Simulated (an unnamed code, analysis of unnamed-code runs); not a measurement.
# V_B in BN (P6_3/mmc), charge −1, part 2 of 2

One charge state (−1) of a vacancy in BN (P6_3/mmc), run in a cell of 216 host atoms with 1 B taken out.

unnamed code; plane-wave PAW DFT, PBEsol; relaxation and single points of a defect supercell at fixed charge in a uniform background.

So far: Set-up; Relaxing the atoms, PBEsol.

### 3. Levels and charges at this geometry

Level of this step: plane-wave PAW DFT, PBEsol; single point of a charged defect supercell on the structure relaxed with PBEsol (unnamed code).

This run also reports how far each state near the gap is spread, and the spin density at the nuclei.

Contents of qm1_M2.point/input.yaml:

```yaml
crystal:
  checkpoint: "../qm1_M2.relax_smeared.run"
  host: checkpoint
total_charge: -1
basis:
  ecutwfc: 420
  xc_grid: 2
hamiltonian:
  xc: pbesol
kpoints:
  mp_grid: { grid: [1, 1, 1] }
magnetization:
  spin_polarized: true
  initial_magnetization: 2
  spin_locking: { lock_magnetization: hard }
scf:
  occupations: { method: fermi_dirac, width: 0.01 }
  max_iter: 60
output:
  forces: true
  eigenvalues: true
  charged_corrections:
    epsilon: [4.79, 4.79, 2.73]
    static_epsilon: [6.56, 6.56, 3.17]
    defect_position: [0.555556, 0.555556, 0.375]
  eigenstates: { localisation: true }
  populations: true
  efg: {}
  band_densities: [{ bands: [v1, v1] }, { bands: [c1, c1] }]
  write_density: true
  write_potential: true
  volumetric_format: npy
  elf: true
checkpoint:
  read: "../qm1_M2.relax_smeared.run"
  write: "../qm1_M2.point.run"
  compress: false
  write_wavefunctions: false
  write_every: 100000
```

On the command line:

```sh
dft run input.yaml --threads 4 --pin off --max-ram 18841MiB --backend cpu --events-out ev --progress --plain --runs-dir out
```

Numbers of over 12 decimals in the logs are rounded to 6 here.

Output:

```text
[...]
crystal.checkpoint: the structure is that of <dir>, a `relax` run, at its step 6: its result, under pbesol at a charge of -1 e; 215 atoms read, 0 with a starting moment; crystal.structure_sha256 for this input is
[...]
Crystal: 215 atoms, lattice volume = 1953.136 Å³
Basis set: ecut = 420 eV, 38193 PW (Γ), exchange–correlation on 180×180×180 points (8 copies of the dense FFT grid, shifted against one another)
Bands: 647, of which v1, the nominal top of the filled ones, is band 431 counted from 1 (430 counted from 0)
Symmetry: 1 space group operations
[...]
k-points: 1
[...]
Stability of the state it starts from, as read at its close in the collinear treatment: not read negative (Ritz values of 1 − χ₀K, real part plus size of imaginary part, from 1.0 to 1.2, by its mixing steps under no symmetry); [...]
Starting moments: Σ|m| = 2 μB on 215 of 215 sites; this step starts from the density that it was given
[...]
SCF iter   1: F=—  HF=-57479.166571 eV  |F-HF|=—  |Δ(HF+E_count)|=         —  Δρ=5.44e-7 (↑5.26e-7 ↓5.44e-7)  dr2=2.16e-8  dr2_m=2.60e-10  M=2.000 μB ∫|m|=2.224 μB  β_m=0.30  ethr=7.92e-12  ⟨swp⟩=4.5  Hψ=3048  notcnv=0
[...]
SCF iter   2: F=-57479.166571 eV  HF=-57479.166571 eV  |F-HF|=1.22e-8  |Δ(HF+E_count)|=   8.38e-9  Δρ=4.20e-7 (↑4.07e-7 ↓4.20e-7)  dr2=1.31e-8  dr2_m=1.60e-10  M=2.000 μB ∫|m|=2.224 μB  ethr=2.50e-12  ⟨swp⟩=6.0  Hψ=4548  notcnv=0
SCF 1 converged in 2 iterations: F = -57479.166571 eV  dr2 = 1.31e-8
[...]
SCF converged after 2 iterations
[...]
Magnetization: 2.0000 μB (432.0000 up, 430.0000 down)
Absolute magnetization: 2.2271 μB (∫|ρ↑−ρ↓|, with the PAW one-centre terms)
[...]
Per-site moments (μB) at R_I (Å): [(-3.983796525230287e-6, 0.596089), (-9.298304808408068e-6, 0.595919), (-3.984790014691087e-6, 0.596091), [... 212 left out ...]
Free energy (F): -57479.166571 eV
[...]
Internal energy: -57479.166571 eV  (E = F + TS)
E sigma→0 (E₀):  -57479.166571 eV
Fermi energy:    6.049220 (↑ 7.039252, ↓ 5.983742) eV
[...]
--- Forces (eV/Å), atoms counted from 1 ---
  atom   1  B     -0.00039620    -0.00079773    -0.00047560
  atom   2  B     -0.00036481    -0.00028737     0.00025980
  [... 97 atoms left out ...]
  atom 100  B      0.00181540     0.00207894     0.00483533
  atom 101  B     -0.00184044     0.00238774    -0.00200557
  [... 3 atoms left out ...]
  atom 105  N     -0.00354053    -0.00202221    -0.00154555
  atom 106  N     -0.00003143    -0.00402997    -0.00204636
  [... 17 atoms left out ...]
  atom 124  B      0.00275518     0.00572109     0.00232468
  [... 6 atoms left out ...]
  atom 131  N      0.00206216    -0.00188269    -0.00260576
  [... 39 atoms left out ...]
  atom 171  B     -0.00303104     0.00364752    -0.00102362
  [... 5 atoms left out ...]
  atom 177  N      0.00109724    -0.00109806    -0.00060724
  [... 17 atoms left out ...]
  atom 195  B     -0.00285423    -0.00407211     0.00100472
  atom 196  B      0.00070617    -0.00234125    -0.00268645
  [... 19 atoms left out ...]
  max |Σ_I F_I| component: 6.31e-5 eV/Å
--- PAW observables at the nuclei: V_zz in 10²¹ V/m², potentials from the cell's mean, atoms counted from 1 ---
  [... 198 lines on atoms farther from the defect left out ...]
  atom 100  B  V_zz =    +2.621418   η = 0.3079   by run symmetry: allowed
            electrostatic potential = -322.849486 V   contact ρ = 482.129744 e/Å³   contact ρ_s (e/Å³): all electrons +0.017379, valence +0.014650
  atom 101  B  V_zz =    +2.621505   η = 0.3079   by run symmetry: allowed
[...]
atom 105  N  V_zz =    -0.347968   η = 0.6841   by run symmetry: allowed
[...]
atom 106  N  V_zz =    +3.306199   η = 0.0021   by run symmetry: allowed
[...]
atom 124  B  V_zz =    +2.621495   η = 0.3078   by run symmetry: allowed
[...]
atom 131  N  V_zz =    +3.312190   η = 0.0006   by run symmetry: allowed
[...]
atom 171  B  V_zz =    +2.621547   η = 0.3079   by run symmetry: allowed
[...]
atom 177  N  V_zz =    +3.308454   η = 0.0007   by run symmetry: allowed
[...]
atom 195  B  V_zz =    +2.621412   η = 0.3078   by run symmetry: allowed
[...]
atom 196  B  V_zz =    +2.621387   η = 0.3079   by run symmetry: allowed
[...]
F Makov-Payne    = n/a  (the rows are of the electrons' constant alone; dft place-levels tells what screens the charge)
[...]
--- Band table (eV) ---
[...]
--- Löwdin populations: 215 sites ---
  site symbol       q [e]    m [muB]
     0      B      2.6196    -0.0000
     1      B      2.6193    -0.0000
  [... 97 atoms left out ...]
    99      B      2.6621    -0.0217
   100      B      2.6621    -0.0217
  [... 3 atoms left out ...]
   104      N      5.3358     0.0185
   105      N      5.2694     0.6171
  [... 17 atoms left out ...]
   123      B      2.6621    -0.0218
  [... 6 atoms left out ...]
   130      N      5.2691     0.6177
  [... 39 atoms left out ...]
   170      B      2.6621    -0.0218
  [... 5 atoms left out ...]
   176      N      5.2693     0.6174
  [... 17 atoms left out ...]
   194      B      2.6621    -0.0218
   195      B      2.6621    -0.0218
  [... 19 atoms left out ...]
  spilling = 0.007062 (of n_electrons = 862.000000)
--- Band densities, each state counted as filled ---
  window                                       electrons  max residual (eV)  cut levels
  bands: [v1, v1]                    1.000000 + 1.000000             6.9e-6           2
  bands: [c1, c1]                    1.000000 + 1.000000             6.9e-6           2
```

It took 97 s on 4 threads of Arm Neoverse V2, shared host; peak memory 5.6 GiB; 6.3 min of CPU time.

From eigenstates.tsv, first k-point; energies on the run's zero. The participation number counts the atoms that a state is spread over, of 215; bands count from 0.

```csv
spin,band,energy (eV),occupation,participation,largest share on,share
down,424,4.522,1.00,28.5,N82,0.08
down,425,4.522,1.00,28.5,N201,0.08
down,426,4.549,1.00,48.5,N116,0.05
down,427,5.026,1.00,11.6,N131,0.14
down,428,5.166,1.00,11.9,N131,0.21
down,429,5.166,1.00,11.8,N106,0.24
down,430,6.801,0.00,3.7,N106,0.47
down,431,6.802,0.00,3.7,N177,0.42
down,432,8.785,0.00,82.1,B41,0.03
down,433,8.785,0.00,79.9,B17,0.04
down,434,8.786,0.00,83.0,B66,0.03
up,426,4.526,1.00,45.1,N116,0.04
up,427,4.819,1.00,12.8,N131,0.12
up,428,4.986,1.00,15.7,N131,0.17
up,429,4.986,1.00,15.7,N106,0.19
up,430,5.297,1.00,4.2,N131,0.43
up,431,5.297,1.00,4.2,N106,0.40
up,432,8.785,0.00,79.7,B41,0.03
up,433,8.786,0.00,76.0,B17,0.04
up,434,8.787,0.00,79.5,B66,0.04
up,435,8.830,0.00,62.6,B111,0.05
up,436,8.831,0.00,61.7,B136,0.05
```

Under PBEsol at the zone centre alone, the highest filled state is spin up, spread over 4 of 215 atoms, and the lowest empty one, 1.50 eV above it, is spin down, spread over 4 of 215 atoms.

Valence electrons by atom (Löwdin), nearest atoms first, with the excess over far atoms of the same element, which can also hold differences between inequivalent host sites (the log counts sites from 0):

```csv
atom,distance from the centre (Å),electrons,excess
N106,1.51,5.269,-0.060
N131,1.51,5.269,-0.060
N177,1.51,5.269,-0.060
B100,2.48,2.662,0.043
B124,2.48,2.662,0.043
B101,2.48,2.662,0.043
B195,2.48,2.662,0.043
B196,2.49,2.662,0.043
```

The largest moments in the atoms' spheres: N131 0.32, N177 0.32, N106 0.32, N201 0.02, N130 0.02, N203 0.02 μB.

Contact couplings A = (2/3) μ0 ge μB gN μN ρs / (2S h), for each element's most abundant magnetic isotope:

```csv
atom,isotope,distance from the centre (Å),contact spin density (e/Å³),A (MHz)
N106,14N,1.51,1.99,47.6
N177,14N,1.51,1.99,47.6
N131,14N,1.51,1.99,47.5
N201,14N,3.83,0.206,4.9
N130,14N,3.83,0.205,4.9
N203,14N,3.83,0.205,4.9
N178,14N,3.83,0.205,4.9
N36,14N,3.83,0.205,4.9
N82,14N,3.83,0.205,4.9
B123,11B,5.00,0.0255,2.7
```

Spin density in the ab plane at fractional z = 0.375, through the centre, with atoms of B and N within 0.45 Å of it.

Ten even steps from '0' (0.0 e/Å³) to '9' (1.0 e/Å³), each cell a mean:
```
0000000000000000000000000000000000000
0000000000000000000000000000000000000
0000000000000000000000000000000000000
0000000000000000000000000000000000000
0000000000000000000000000000000000000
0000000000000000000000000000000000000
0000000000000000000022100000000000000
0000000000000000000144100000000000000
0000000000000000000396100000000000000
0000000000000000000110013111000000000
0000000000000000000000169441000000000
0000000000000000011000131110000000000
0000000000000000494100000000000000000
0000000000000013331000000000000000000
0000000000000023100000000000000000000
0000000000000000000000000000000000000
0000000000000000000000000000000000000
0000000000000000000000000000000000000
0000000000000000000000000000000000000
0000000000000000000000000000000000000
0000000000000000000000000000000000000
0000000000000000000000000000000000000
0000000000000000000000000000000000000
0000000000000000000000000000000000000
```
Columns run along a (13.0 Å), rows up along b (13.0 Å). Atoms in or near the plane, at fractional coordinates: B at (0.00, 0.11), B at (0.11, 0.00), B at (0.22, 0.22), N at (0.00, 0.22), N at (0.11, 0.11), N at (0.22, 0.00), B at (0.00, 0.44), B at (0.11, 0.33), B at (0.22, 0.56), N at (0.00, 0.56), N at (0.11, 0.44), N at (0.22, 0.33), B at (0.00, 0.78), B at (0.11, 0.67) and more.

ELF in the ab plane at fractional z = 0.375, through the centre, with atoms of B and N within 0.45 Å of it. It is the smooth field of the valence electrons, not physical close to the nuclei.

Values, 13 rows by 16 columns, each cell a mean:
```
0.60 0.50 0.58 0.69 0.52 0.49 0.67 0.41 0.70 0.61 0.43 0.70 0.36 0.69 0.67 0.45
0.56 0.28 0.41 0.28 0.72 0.51 0.45 0.29 0.40 0.52 0.56 0.58 0.22 0.48 0.31 0.70
0.46 0.60 0.66 0.30 0.42 0.42 0.66 0.54 0.49 0.29 0.47 0.58 0.51 0.67 0.21 0.50
0.42 0.69 0.57 0.49 0.75 0.35 0.67 0.63 0.49 0.66 0.45 0.58 0.68 0.52 0.56 0.65
0.40 0.37 0.62 0.56 0.53 0.29 0.51 0.39 0.69 0.58 0.27 0.51 0.28 0.73 0.56 0.38
0.56 0.38 0.33 0.38 0.64 0.49 0.58 0.19 0.35 0.37 0.58 0.62 0.24 0.43 0.37 0.67
0.57 0.52 0.72 0.40 0.58 0.61 0.55 0.65 0.47 0.39 0.68 0.55 0.52 0.75 0.33 0.65
0.48 0.64 0.59 0.32 0.59 0.34 0.67 0.63 0.37 0.51 0.36 0.68 0.60 0.48 0.39 0.52
0.24 0.39 0.56 0.51 0.61 0.19 0.46 0.36 0.65 0.59 0.27 0.37 0.31 0.70 0.49 0.47
0.63 0.50 0.43 0.60 0.56 0.54 0.70 0.31 0.62 0.53 0.55 0.73 0.33 0.55 0.55 0.59
0.63 0.37 0.62 0.36 0.69 0.64 0.44 0.50 0.51 0.54 0.66 0.56 0.40 0.65 0.37 0.70
0.43 0.59 0.60 0.21 0.43 0.28 0.72 0.52 0.36 0.32 0.32 0.65 0.49 0.54 0.21 0.43
0.28 0.56 0.53 0.54 0.72 0.26 0.53 0.48 0.61 0.64 0.40 0.42 0.51 0.61 0.54 0.62
```
Columns run along a (13.0 Å), rows up along b (13.0 Å). Atoms in or near the plane, at fractional coordinates: B at (0.00, 0.11), B at (0.11, 0.00), B at (0.22, 0.22), N at (0.00, 0.22), N at (0.11, 0.11), N at (0.22, 0.00), B at (0.00, 0.44), B at (0.11, 0.33), B at (0.22, 0.56), N at (0.00, 0.56), N at (0.11, 0.44), N at (0.22, 0.33), B at (0.00, 0.78), B at (0.11, 0.67) and more.

Valence density in the ab plane at fractional z = 0.375, through the centre, with atoms of B and N within 0.45 Å of it. It is the smooth field of the valence electrons, not physical close to the nuclei.

Values in e/Å³, 13 rows by 16 columns, each cell a mean:
```
1.4 0.9 1.0 2.2 0.9 1.1 1.2 0.7 2.0 1.4 0.8 1.4 0.7 1.5 2.0 0.7
2.5 0.4 0.6 0.7 1.6 3.1 0.8 0.4 0.8 1.0 3.0 1.6 0.3 0.8 0.7 2.4
0.9 2.1 2.3 0.4 0.6 0.9 1.6 2.8 0.8 0.4 0.9 1.1 2.7 1.5 0.3 0.9
0.7 1.9 1.1 1.2 1.5 0.6 1.4 1.5 1.0 1.8 0.8 0.9 1.9 0.8 1.5 1.2
0.6 0.8 1.2 2.9 1.2 0.4 0.9 0.8 2.3 1.5 0.3 0.8 0.7 1.8 2.7 0.6
2.7 0.6 0.5 0.8 1.4 3.0 1.1 0.2 0.3 0.3 2.1 2.2 0.4 0.7 0.8 2.0
1.2 1.2 1.9 0.6 1.0 1.5 1.0 1.5 0.4 0.4 1.6 1.0 1.6 1.5 0.5 1.4
0.8 2.6 1.5 0.5 1.0 0.7 2.2 2.3 0.4 0.9 0.8 1.3 2.7 0.9 0.7 1.0
0.3 0.8 1.1 3.0 1.6 0.3 0.8 0.8 2.4 2.5 0.4 0.5 0.8 1.7 3.1 0.8
2.2 0.8 0.6 1.4 1.0 2.1 1.3 0.4 1.3 1.0 1.7 1.9 0.5 0.9 1.2 1.3
1.8 0.6 1.2 0.7 1.4 2.4 0.7 1.0 0.9 0.9 2.5 1.1 0.7 1.2 0.7 2.0
0.9 2.8 2.1 0.3 0.6 0.7 2.1 2.9 0.5 0.4 0.7 1.4 3.2 1.2 0.3 0.8
0.4 1.1 1.0 2.2 1.8 0.4 0.9 1.0 1.7 2.4 0.6 0.6 1.1 1.2 2.5 1.1
```
Columns run along a (13.0 Å), rows up along b (13.0 Å). Atoms in or near the plane, at fractional coordinates: B at (0.00, 0.11), B at (0.11, 0.00), B at (0.22, 0.22), N at (0.00, 0.22), N at (0.11, 0.11), N at (0.22, 0.00), B at (0.00, 0.44), B at (0.11, 0.33), B at (0.22, 0.56), N at (0.00, 0.56), N at (0.11, 0.44), N at (0.22, 0.33), B at (0.00, 0.78), B at (0.11, 0.67) and more.

From the caveats of place-levels on the PBEsol run of this state at the zone centre alone, each cut to its opening words:

- charge −1 (2 μB): its only k-point is the zone centre, where a defect's energies can be off by tenths of an eV or more

### 4. Outcome

| Quantity | Value |
| --- | --- |
| charge | −1 |
| total moment | 2.00 μB, locked in the input |
| energy gained in the first finished relaxation of this state as set up | 10.98 eV, from the randomly displaced start |
| largest displacement from the ideal sites | 0.07 Å |
| atoms nearest to the centre | N 1.51, N 1.51, N 1.51, B 2.48, B 2.48, B 2.48, B 2.48, B 2.49, B 2.49 Å |
| highest filled state at the first k-point | spin up, spread over 4 of 215 atoms |
| lowest empty state at the first k-point | 1.50 eV above it, spin down, spread over 4 of 215 atoms |
| largest contact hyperfine coupling | 48 MHz (14N, N106) |

**Reading.** At charge −1 the cell relaxes by 10.98 eV from its start (a figure that depends in part on that start) in its first finished relaxation; after the last one (PBEsol) atoms stand up to 0.07 Å from the ideal sites; at the first k-point the highest filled state is spread over 4 of 215 atoms and the lowest empty one lies 1.50 eV above it. place-levels (PBEsol) holds charge −1 at 2 μB. The energy fell by 10.984 eV from the randomly displaced start; against the sites as typed, N106 ends farthest off, by 0.07 Å, once the mean shift is taken out. Against a neutral run at the same places, place-levels reads the difference in charge as narrow (1.70 Å where it is widest against the cell, wide from 1.95 Å); the carrier so read can be that of either run. Limits: PBEsol makes the gap too small and tends to spread out bound carriers.

[Logs are printed without paths, hosts, clocks, repeated set-up lines and the standing remarks that a program may print on its own settings, such as how far it seeks lower states.]

[Hosts, paths, dates, database ids (printed as entryN), source tags and the programs' standing remarks are cut or masked in the printed files.]

[A defect's name tells the site on which it was built; relaxed atoms can leave that site.]

[For some hosts the program warned that the k-mesh of the response run may be too coarse for force constants and the static dielectric constant; such warnings are not shown here.]
